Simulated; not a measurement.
# CsPbF3 (Pm-3m): a soft mode frozen in

Which phase does CsPbF3 (Pm-3m) fall into along its unstable mode, and how much energy does it gain?

Method: DFT PBEsol, scalar-relativistic, plane waves, PAW; PAW set soft_1.

Report form: the programs' logs are mostly left out.

### 1. The structure

The structure is cubic, space group Pm-3m (No. 221). The conventional cell has a = 4.814 Å, b = 4.814 Å, c = 4.814 Å, α = 90.00°, β = 90.00°, γ = 90.00°. Nearest to Cs lie 12 F at 3.40 Å. Nearest to Pb lie 6 F at 2.41 Å. Nearest to F lie 2 Pb at 2.41 Å and 4 Cs at 3.40 Å. Farther neighbours and most contacts between anions are not listed.

### 2. The dispersion

The cell comes from relaxations at this level that are not shown. Stability and thermal properties need the whole zone. Linear response on a 2×2×2 q mesh gives force constants as far as a supercell of that size would, and the tensors from the zone-centre run are typed in so that the long-range dipole term is interpolated apart.

Input file input.yaml:

```yaml
crystal:
  lattice:
    - [4.8142946559, 0.0, 0.0]
    - [0.0, 4.8142946559, 0.0]
    - [0.0, 0.0, 4.8142946559]
  atoms:
    - { symbol: Cs, position: [0.5, 0.5, 0.5] }
    - { symbol: Pb, position: [0.0, 0.0, 0.0] }
    - { symbol: F, position: [0.5, 0.0, 0.0] }
    - { symbol: F, position: [0.0, 0.5, 0.0] }
    - { symbol: F, position: [0.0, 0.0, 0.5] }
kpoints:
  mp_grid: { grid: [6, 6, 6] }
hamiltonian:
  xc: pbesol
  pseudopotentials: { kind: paw, paw: { folder: soft_1 }, xc_functional: pbe }
scf:
  occupations: { method: fixed }
output:
  eigenvalues: true
phonons:
  method: dfpt
  qmesh: [2, 2, 2]
  temperatures: { t_max: 1000, t_step: 50 }
  qpath:
    path:
      - [[0.0, 0.0, 0.0], [0.0, 0.5, 0.0], [0.5, 0.5, 0.0], [0.0, 0.0, 0.0], [0.5, 0.5, 0.5], [0.0, 0.5, 0.0]]
      - [[0.5, 0.5, 0.5], [0.5, 0.5, 0.0]]
    npoints: 10
  non_analytic_term:
    high_frequency_dielectric_tensor: [[3.0776, 0.0, 0.0], [0.0, 3.0776, 0.0], [0.0, 0.0, 3.0776]]
    born_effective_charges:
      - { species: Cs, tensor: [[1.3222, 0.0, 0.0], [0.0, 1.3222, 0.0], [0.0, 0.0, 1.3222]] }
      - { species: Pb, tensor: [[3.2897, 0.0, 0.0], [0.0, 3.2897, 0.0], [0.0, 0.0, 3.2897]] }
      - { species: F, tensor: [[-3.1733, 0.0, 0.0], [0.0, -0.7193, 0.0], [0.0, 0.0, -0.7193]] }
      - { species: F, tensor: [[-0.7193, 0.0, 0.0], [0.0, -3.1733, 0.0], [0.0, 0.0, -0.7193]] }
      - { species: F, tensor: [[-0.7193, 0.0, 0.0], [0.0, -0.7193, 0.0], [0.0, 0.0, -3.1733]] }
    source: "zone-centre run at this cell"
```

The run is started by

```console
> dft run input.yaml --threads 4 --pin off --max-ram 10240MiB --backend cpu --events-out ev --progress --plain --runs-dir out
```

Run time: 2 min. Hardware: 4 threads of Arm Neoverse V2, shared host; peak memory 0.91 GiB; 7.7 min of CPU time.

Numbers from this step:

- gap on the k-mesh: 2.626 eV
- volume per atom: 22.32 Å³
- sum-rule residual before enforcement: 2.74e-5 eV/Å²
- lowest frequency on the path: -68.31 cm⁻¹
- point group: m-3m
- highest frequency on the path or at a solved wavevector: 422.6 cm⁻¹
- highest optical mode at the zone centre (no LO-TO term): 169.8 cm⁻¹
- lowest optical zone-centre mode: -51.62 cm⁻¹
- lowest mode on the q mesh (acoustic modes at Γ apart): -68.31 cm⁻¹

Frequencies (cm⁻¹) solved at each irreducible wavevector; negative means imaginary. Frequencies by wavevector, by row:

| q in reciprocal lattice units | star | mode 1 | mode 2 | mode 3 | mode 4 | mode 13 | mode 14 | mode 15 |
| --- | --- | --- | --- | --- | --- | --- | --- | --- |
| 0 0 0 | 1 | -51.6 | -51.6 | -51.6 | 0 | 169.8 | 169.8 | 169.8 |
| 0 0 -0.5 | 3 | 6.1 | 6.1 | 17.1 | 17.1 | 167.8 | 167.8 | 385 |
| 0 -0.5 -0.5 | 3 | -65.7 | -34 | -34 | 27 | 165.6 | 325.4 | 409.1 |
| -0.5 -0.5 -0.5 | 1 | -68.3 | -68.3 | -68.3 | 20.4 | 325.3 | 325.3 | 422.6 |

Interpolated from a 2×2×2 q mesh, with the LO-TO term (at Γ the limit along the path; where Γ stands inside the path, tables give the limit on arrival). Phonon branches along the path, in cm⁻¹:

| point | branch 1 | branch 2 | branch 3 | branch 4 | branch 12 | branch 13 | branch 14 | branch 15 |
| --- | --- | --- | --- | --- | --- | --- | --- | --- |
| Γ | -52 | -52 | -49 | 0 | 60 | 170 | 170 | 348 |
| halfway | -37 | -37 | 15 | 15 | 118 | 169 | 169 | 365 |
| X | 6 | 6 | 17 | 17 | 157 | 168 | 168 | 385 |
| halfway | -54 | -20 | 5 | 23 | 154 | 167 | 267 | 390 |
| M | -66 | -34 | -34 | 27 | 156 | 166 | 325 | 409 |
| halfway | -50 | -16 | -16 | 26 | 127 | 168 | 245 | 364 |
| Γ | -52 | -52 | -49 | 0 | 60 | 170 | 170 | 348 |
| halfway | -48 | -48 | -46 | 25 | 126 | 250 | 250 | 365 |
| R | -68 | -68 | -68 | 20 | 130 | 325 | 325 | 423 |
| halfway | -56 | -51 | -44 | 23 | 146 | 254 | 278 | 394 |
| X | 6 | 6 | 17 | 17 | 157 | 168 | 168 | 385 |
| jump to R | -68 | -68 | -68 | 20 | 130 | 325 | 325 | 423 |
| halfway | -67 | -55 | -55 | 22 | 143 | 264 | 325 | 411 |
| M | -66 | -34 | -34 | 27 | 156 | 166 | 325 | 409 |

Symmetry leaves 4 wavevectors to solve. The lowest mode among them, the acoustic zeros apart, lies at q = (-0.5, -0.5, -0.5) and is imaginary, 68.3i cm⁻¹, so the energy falls along it.

### 3. The mode frozen in, largest atomic shift 0 Å

The mode followed lies at q = (-0.5, -0.5, -0.5) with frequency 68.3i cm⁻¹ and is 3-fold degenerate, the softest among the wavevectors solved. At small amplitude the distorted cell has space group no. 140 by a symmetry search on the positions. The undistorted cell that holds it gives the zero of energy on the same k mesh.

System of this step: CsPbF3. Symmetry: Pm-3m, No. 221, cubic system. The conventional cell has a = 4.814 Å, b = 4.814 Å, c = 4.814 Å, α = 90.00°, β = 90.00°, γ = 90.00°. Nearest to Cs lie 12 F at 3.40 Å. Nearest to Pb lie 6 F at 2.41 Å. Nearest to F lie 2 Pb at 2.41 Å and 4 Cs at 3.40 Å. Farther neighbours and most contacts between anions are not listed.

Input file input.yaml:

```yaml
crystal:
  lattice:
    - [4.8142946559, 4.8142946559, 0.0]
    - [4.8142946559, 0.0, 4.8142946559]
    - [4.8142946559, 0.0, -4.8142946559]
  atoms:
    - { symbol: Cs, position: [0.5, 0.25, 0.75] }
    - { symbol: Cs, position: [0.5, 0.75, 0.25] }
    - { symbol: Pb, position: [0.0, 0.0, 0.0] }
    - { symbol: Pb, position: [0.0, 0.5, 0.5] }
    - { symbol: F, position: [0.0, 0.25, 0.25] }
    - { symbol: F, position: [0.0, 0.75, 0.75] }
    - { symbol: F, position: [0.5, 0.75, 0.75] }
    - { symbol: F, position: [0.5, 0.25, 0.25] }
    - { symbol: F, position: [0.0, 0.25, 0.75] }
    - { symbol: F, position: [0.0, 0.75, 0.25] }
kpoints:
  mp_grid: { grid: [6, 6, 6] }
hamiltonian:
  xc: pbesol
  pseudopotentials: { kind: paw, paw: { folder: soft_1 }, xc_functional: pbe }
scf:
  occupations: { method: gaussian, width: 0.02 }
output:
  forces: true
  stress: true
  eigenvalues: true
```

It took 3.5 s on 4 threads; peak memory 0.69 GiB.

Numbers from this step:

```yaml
pressure: 0.001432 GPa
gap_on_the_k_mesh: 2.627 eV
energy_from_the_undistorted_cell: 0 meV/atom
```

At this level the gap is 2.63 eV on the k-mesh of the self-consistent run, which can miss the band edges.

### 4. The mode frozen in, largest atomic shift 0.45 Å

The atoms are moved along the unstable eigenvector, the largest shift by 0.45 Å, with the cell fixed.

input.yaml, the sections that differ from step 3:

```yaml
crystal:
  lattice:
    - [4.8142946559, 4.8142946559, 0.0]
    - [4.8142946559, 0.0, 4.8142946559]
    - [4.8142946559, 0.0, -4.8142946559]
  atoms:
    - { symbol: Cs, position: [0.5, 0.25, 0.75] }
    - { symbol: Cs, position: [0.5, 0.75, 0.25] }
    - { symbol: Pb, position: [0.0, 0.0, 0.0] }
    - { symbol: Pb, position: [0.0, 0.5, 0.5] }
    - { symbol: F, position: [0.0, 0.25, 0.25] }
    - { symbol: F, position: [0.0, 0.75, 0.75] }
    - { symbol: F, position: [0.5, 0.7032641818, 0.7967358182] }
    - { symbol: F, position: [0.5, 0.2967358182, 0.2032641818] }
    - { symbol: F, position: [0.0934716365, 0.2032641818, 0.7032641818] }
    - { symbol: F, position: [-0.0934716365, 0.7967358182, 0.2967358182] }
# kpoints, hamiltonian, scf, output: as in step 3
```

Run time: 6.5 s. Hardware: 4 threads; peak memory 0.76 GiB.

Numbers from this step:

| Item | Value |
| --- | --- |
| pressure | -0.6311 GPa |
| gap on the k-mesh | 2.933 eV |
| energy from the undistorted cell | -6.364 meV/atom |

The energy, extrapolated to zero smearing, is -6.36 meV/atom against the undistorted cell.

The run ends at a pressure of -0.63 GPa, with forces up to 8.8e-4 eV/Å.

### 5. Energy along the mode, all amplitudes (two of the runs are shown above)

An imaginary frequency means negative curvature, so the energy should fall and then rise again as anharmonic terms take over.

Numbers from this step:

- depth at the lowest point sampled: 6.364 meV/atom
- largest atomic shift at that point: 0.45 Å

The energy from the parent by largest atomic shift:

| largest atomic shift (Å) | energy from the parent (meV/atom) |
| --- | --- |
| 0.000 | 0 |
| 0.040 | -0.104 |
| 0.080 | -0.409 |
| 0.140 | -1.21 |
| 0.220 | -2.74 |
| 0.320 | -4.87 |
| 0.450 | -6.36 |
| 0.600 | -2.74 |

Displacement at unit largest shift by atom:

| atom | x (Å) | y (Å) | z (Å) | size |
| --- | --- | --- | --- | --- |
| Cs1 | 0.00 | 0.00 | 0.00 | 0.00 |
| Cs2 | 0.00 | 0.00 | 0.00 | 0.00 |
| Pb3 | 0.00 | 0.00 | 0.00 | 0.00 |
| Pb4 | 0.00 | 0.00 | 0.00 | 0.00 |
| F5 | 0.00 | 0.00 | 0.00 | 0.00 |
| F6 | 0.00 | 0.00 | 0.00 | 0.00 |
| F7 | 0.00 | 0.00 | -1.00 | 1.00 |
| F8 | 0.00 | 0.00 | 1.00 | 1.00 |
| F9 | 0.00 | 1.00 | 0.00 | 1.00 |
| F10 | 0.00 | -1.00 | 0.00 | 1.00 |

The lowest of the steps tried is at 0.45 Å, 6.36 meV/atom below the parent; the bottom of the well need not coincide with a step.

### 6. Relaxation from the frozen mode

Starting from the lowest point found, all atoms and the cell are let go, so that strain and other modes of the same symmetry can join in.

Edit input.yaml of step 4 so:

```diff
@@ -22,3 +22,3 @@
 scf:
-  occupations: { method: gaussian, width: 0.02 }
+  occupations: { method: fixed }
 output:
@@ -27 +27,6 @@
   eigenvalues: true
+relax:
+  adjacent_minimum: "off"
+  f_tol: 0.002
+  max_steps: 120
+  cell: { stress_tol: 0.03 }
```

Wall time 47 s (4 threads); peak memory 0.81 GiB.

Step by step:

| step | energy less that of the first step (eV) | largest force component (eV/Å) | pressure (GPa) | volume (Å³) |
| --- | --- | --- | --- | --- |
| 1 | 0.0000 | 0.0009 | -0.63 | 223.17 |
| 2 | -0.0209 | 0.0241 | 0.37 | 217.96 |
| 3 | -0.0225 | 0.0124 | 0.04 | 219.16 |
| 4 | -0.0232 | 0.0022 | 0.02 | 219.05 |
| 5 | -0.0233 | 0.0003 | 0.00 | 219.01 |
| 6* | -0.0192 | 0.0003 | -0.04 | 219.01 |
| 7 | -0.0196 | 0.0000 | 0.00 | 218.76 |
| 8* | -0.0193 | 0.0000 | 0.00 | 218.76 |

Relaxation steps marked * repeat the geometry before them on a plane-wave basis chosen anew for their cell, so energy and pressure can jump there.

The run keeps the 16 symmetry operations that it works with, so distortions that break them were not tested.

| conventional cell, symmetrised | before | after | change |
| --- | --- | --- | --- |
| a (Å) | 6.808 | 6.714 | -1.4 % |
| b (Å) | 6.808 | 6.714 | -1.4 % |
| c (Å) | 9.629 | 9.705 | +0.8 % |
| volume (Å³/atom) | 22.32 | 21.88 | -2.0 % |

The atoms that moved most (Å, as changes of fractional coordinates times the final cell):

| atom | dx | dy | dz | length |
| --- | --- | --- | --- | --- |
| F7 | 0.000 | 0.000 | -0.064 | 0.064 |
| F8 | 0.000 | 0.000 | 0.064 | 0.064 |
| F10 | 0.000 | -0.064 | 0.000 | 0.064 |
| F9 | 0.000 | 0.064 | 0.000 | 0.064 |

Numbers from this step:

```yaml
pressure: -0.004834 GPa
gap_on_the_k_mesh: 2.872 eV
volume_per_atom: 21.88 Å³
```

The distorted start has space group I4/mcm; the relaxation ends in I4/mcm.

### 7. The new phase in its own primitive cell

The relaxed structure is symmetrised, reduced to its primitive cell and relaxed tightly, as its phonons need.

input.yaml, the sections that differ from step 6:

```yaml
crystal:
  lattice:
    - [-3.3571015355, 3.3571015355, 4.8526303637]
    - [3.3571015355, -3.3571015355, 4.8526303637]
    - [3.3571015355, 3.3571015355, -4.8526303637]
  atoms:
    - { symbol: Cs, position: [0.75, 0.25, 0.5] }
    - { symbol: Cs, position: [0.25, 0.75, 0.5] }
    - { symbol: Pb, position: [0.0, 0.0, 0.0] }
    - { symbol: Pb, position: [0.5, 0.5, 0.0] }
    - { symbol: F, position: [0.25, 0.25, 0.0] }
    - { symbol: F, position: [0.75, 0.75, 0.0] }
    - { symbol: F, position: [0.8034923414, 0.6965076586, 0.5] }
    - { symbol: F, position: [0.1965076586, 0.3034923414, 0.5] }
    - { symbol: F, position: [0.6965076586, 0.1965076586, 0.8930153172] }
    - { symbol: F, position: [0.3034923414, 0.8034923414, 0.1069846828] }
relax:
  adjacent_minimum: "off"
  f_tol: 0.001
  max_steps: 60
  cell: { stress_tol: 0.01 }
# kpoints, hamiltonian, scf, output: as in step 6
```

Elapsed: 13 s, on 4 threads; peak memory 0.79 GiB.

Little changed from the start: no atom moved by 0.005 Å and no cell edge by 0.1 %.

Numbers from this step:

```
pressure           : -0.004835 GPa
direct gap on mesh : 2.872 eV
```

The largest force component left is 0.0100 meV/Å and the pressure is -0.005 GPa, within the tolerances set. The cell now holds 21.88 Å³/atom.

### 8. Modes of the new phase

A relaxed structure may still be a saddle point, so its zone-centre modes are computed. The response to a homogeneous field gives the Born charges and the dielectric tensor.

Edit input.yaml of step 7 so:

```diff
@@ -24,9 +24,6 @@
 output:
-  forces: true
-  stress: true
   eigenvalues: true
-relax:
-  adjacent_minimum: "off"
-  f_tol: 0.001
-  max_steps: 60
-  cell: { stress_tol: 0.01 }
+phonons:
+  method: dfpt
+  dielectric: true
+  rigid_motions: translations
```

It took 9.7 min on 4 threads; peak memory 5.4 GiB; 38 min of CPU time.

Numbers from this step:

| Quantity | Value |
| --- | --- |
| sum-rule residual before enforcement | 2.62e-4 eV/Å² |
| miss of the charge sum rule | 0.006129 e |
| estimated error of the dielectric tensor | 0.01058 |
| estimated error of the Born charges | 0.02250 e |
| point group | 4/mmm |
| highest optical mode at the zone centre (no LO-TO term) | 401.8 cm⁻¹ |
| lowest optical zone-centre mode | -22.02 cm⁻¹ |
| mean high-frequency dielectric constant | 3.057 |
| largest Born charge (third of the trace) | 3.262 e |
| top of the zone-centre spectrum with the field | 401.8 cm⁻¹ |

Without the LO-TO term. Patterns of degenerate modes are one choice out of their space. The modes at Γ (shares of kinetic energy by element, %) (negative means imaginary):

| mode | frequency (cm⁻¹) | symmetry | Cs % | Pb % | F % |
| --- | --- | --- | --- | --- | --- |
| 1 | -22.0 | Eg | 27 | 0 | 73 |
| 2 | -22.0 | Eg | 27 | 0 | 73 |
| 3 | 0.0 | acoustic | 33 | 52 | 14 |
| 4 | 0.0 | acoustic | 33 | 52 | 14 |
| 5 | 0.0 | acoustic | 33 | 52 | 14 |
| 6 | 26.8 | Eu | 22 | 2 | 76 |
| 7 | 26.8 | Eu | 22 | 2 | 76 |
| 8 | 55.9 | Eu | 38 | 30 | 32 |
| 9 | 55.9 | Eu | 38 | 30 | 32 |
| 10 | 57.6 | Eg | 71 | 0 | 29 |
| 11 | 57.6 | Eg | 71 | 0 | 29 |
| 12 | 58.0 | A2u | 26 | 23 | 51 |
| 13 | 60.9 | B2g | 99 | 0 | 1 |
| 14 | 70.0 | A2u | 40 | 8 | 52 |
| 15 | 73.8 | Eu | 7 | 14 | 79 |
| 16 | 73.8 | Eu | 7 | 14 | 79 |
| 17 | 104.3 | B1u | 0 | 0 | 100 |
| 18 | 108.0 | A1g | 0 | 0 | 100 |
| 19 | 110.9 | A1u | 0 | 100 | 0 |
| 20 | 114.4 | Eu | 0 | 80 | 20 |
| 21 | 114.4 | Eu | 0 | 80 | 20 |
| 22 | 138.4 | Eg | 1 | 0 | 99 |
| 23 | 138.4 | Eg | 1 | 0 | 99 |
| 24 | 144.8 | Eu | 0 | 22 | 78 |
| 25 | 144.8 | Eu | 0 | 22 | 78 |
| 26 | 148.9 | A2u | 0 | 17 | 83 |
| 27 | 159.0 | B2g | 1 | 0 | 99 |
| 28 | 298.9 | B1g | 0 | 0 | 100 |
| 29 | 303.2 | A2g | 0 | 0 | 100 |
| 30 | 401.8 | A2g | 0 | 0 | 100 |

Displacements in mode 2 (-22.0 cm⁻¹), the largest set to 1:
```
Cs1  0.01  0.28  0.00
Cs2 -0.01 -0.28  0.00
Pb3  0.00  0.00  0.00
Pb4  0.00  0.00  0.00
F5   0.05 -1.00  0.00
F6  -0.05  1.00  0.00
F7   0.00  0.00 -0.47
F8   0.00  0.00  0.47
F9   0.00  0.00 -0.51
F10  0.00  0.00  0.51
```

Displacements in mode 21 (114.4 cm⁻¹), the largest set to 1:
```
Cs1  0.03  0.00  0.00
Cs2  0.03  0.00  0.00
Pb3  0.03 -0.89  0.00
Pb4  0.00  0.89  0.00
F5  -0.36 -0.01  0.00
F6  -0.36 -0.01  0.00
F7  -0.01 -1.00  0.00
F8  -0.01 -1.00  0.00
F9   0.02  1.00  0.00
F10  0.02  1.00  0.00
```

Optical modes at the zone centre, without and with the macroscopic field of the longitudinal modes; each column is sorted by frequency, so a row need not hold one and the same mode. Modes with and without the field, by row:

| rank among optical modes | no field (cm⁻¹) | q along (1, 0, 0) (cm⁻¹) | q along (0, 0, 1) (cm⁻¹) |
| --- | --- | --- | --- |
| 1 | -22 | -22 | -22 |
| 2 | -22 | -22 | -22 |
| 3 | 26.8 | 26.8 | 26.8 |
| 4 | 26.8 | 27.7 | 26.8 |
| 5 | 55.9 | 55.9 | 55.9 |
| 6 | 55.9 | 57.6 | 55.9 |
| 7 | 57.6 | 57.6 | 57.6 |
| 8 | 57.6 | 58 | 57.6 |
| 9 | 58 | 60.9 | 60.9 |
| 10 | 60.9 | 61.9 | 63.3 |
| 11 | 70 | 70 | 70.6 |
| 12 | 73.8 | 73.8 | 73.8 |
| 13 | 73.8 | 73.9 | 73.8 |
| 14 | 104.3 | 104.3 | 104.3 |
| 15 | 108 | 108 | 108 |
| 16 | 110.9 | 110.9 | 110.9 |
| 17 | 114.4 | 114.4 | 114.4 |
| 18 | 114.4 | 116.4 | 114.4 |
| 19 | 138.4 | 138.4 | 138.4 |
| 20 | 138.4 | 138.4 | 138.4 |
| 21 | 144.8 | 144.8 | 144.8 |
| 22 | 144.8 | 148.9 | 144.8 |
| 23 | 148.9 | 159 | 159 |
| 24 | 159 | 298.9 | 298.9 |
| 25 | 298.9 | 303.2 | 303.2 |
| 26 | 303.2 | 328.3 | 338.7 |
| 27 | 401.8 | 401.8 | 401.8 |

Born charge (rows field, columns displacement) (e), principal values of the symmetric part by kind of site:

| atom | atoms with these values | low | middle | high | mean |
| --- | --- | --- | --- | --- | --- |
| Cs1 | 2 | 1.28 | 1.28 | 1.45 | 1.33 |
| Pb3 | 2 | 3.25 | 3.25 | 3.28 | 3.26 |
| F5 | 2 | -3.12 | -0.76 | -0.76 | -1.55 |
| F7 | 4 | -2.97 | -0.80 | -0.80 | -1.53 |

In full for Pb3:

```
 3.25 -0.17  0.00
 0.17  3.25  0.00
 0.00  0.00  3.28
```

High-frequency dielectric tensor:

```
3.02 0.00 0.00
0.00 3.02 0.00
0.00 0.00 3.13
```

Transverse modes; imaginary modes are left out. Infrared lines, with heights relative to the strongest:

| position (cm⁻¹) | lines merged | relative intensity |
| --- | --- | --- |
| 27 | 1 | 0.4 |
| 56 | 1 | 5.4 |
| 58 | 2 | 2.7 |
| 61 | 1 | 0.0 |
| 70 | 1 | 0.2 |
| 74 | 1 | 0.0 |
| 104 | 1 | 0.0 |
| 108 | 1 | 0.0 |
| 111 | 1 | 0.0 |
| 114 | 1 | 6.5 |
| 138 | 1 | 0.0 |
| 145 | 1 | 100 |
| 149 | 1 | 59 |
| 159 | 1 | 0.0 |
| 299 | 1 | 0.0 |
| 303 | 1 | 0.0 |
| 402 | 1 | 0.0 |

Before it was imposed, the acoustic sum rule was missed by 2.6e-4 eV/Å² and the charge sum rule by 0.0061 e. Small misses are needed for a sound result but don't prove that mesh and cutoff are converged. The lowest optical mode is imaginary, 22.0i cm⁻¹, so the energy falls along it.

### 9. Summary of results

```yaml
unstable_mode_of_the_parent: q = (-0.5, -0.5, -0.5), 68i cm⁻¹
depth_at_the_lowest_point_sampled: 6.36 meV/atom
largest_atomic_shift_at_that_point: 0.45 Å
space_group_reached_within_0p01_a: I4/mcm
energy_gained_over_the_parent_first_relaxation_on_the_mesh_of_the_frozen_mode: 8.29 meV/atom
volume_per_atom_phase_reached: 21.9 Å³
gap_on_the_k_mesh_phase_reached: 2.87 eV
lowest_optical_zone_centre_mode_phase_reached: -22.0 cm⁻¹
highest_optical_mode_at_the_zone_centre_no_lo_to_term_phase_reached: 402 cm⁻¹
```

**Reading.** Along this mode the structure falls into I4/mcm, 8.29 meV/atom below the parent. At the parent's cell the well is 6.364 meV/atom deep on the steps tried, with its lowest point at a shift of 0.45 Å. Relaxing atoms and cell changes the gain by +1.93 meV/atom against the lowest step (energies at zero smearing). The new phase still has an imaginary mode at the zone centre of its cell, so it is a saddle point on the way to a lower structure. Of the 4 patterns followed to their end from this parent, this one ends 0.242 meV/atom above the lowest, Imma. Another end point lies within 1 meV/atom; how such a difference moves with mesh and cutoff was not tested. Each path keeps the symmetry of its pattern, so a lower phase may lie along a pattern not tried. Spin-orbit coupling is left out, which can matter for the heavy elements here. The PAW files were made for PBE and serve the other functionals too.

[Logs are printed without paths, hosts, clocks, repeated set-up lines and the standing remarks that a program may print on its own settings, such as how far it seeks lower states.]

[Hosts, paths, dates, database ids (printed as entryN), source tags and the programs' standing remarks are cut or masked in the printed files.]
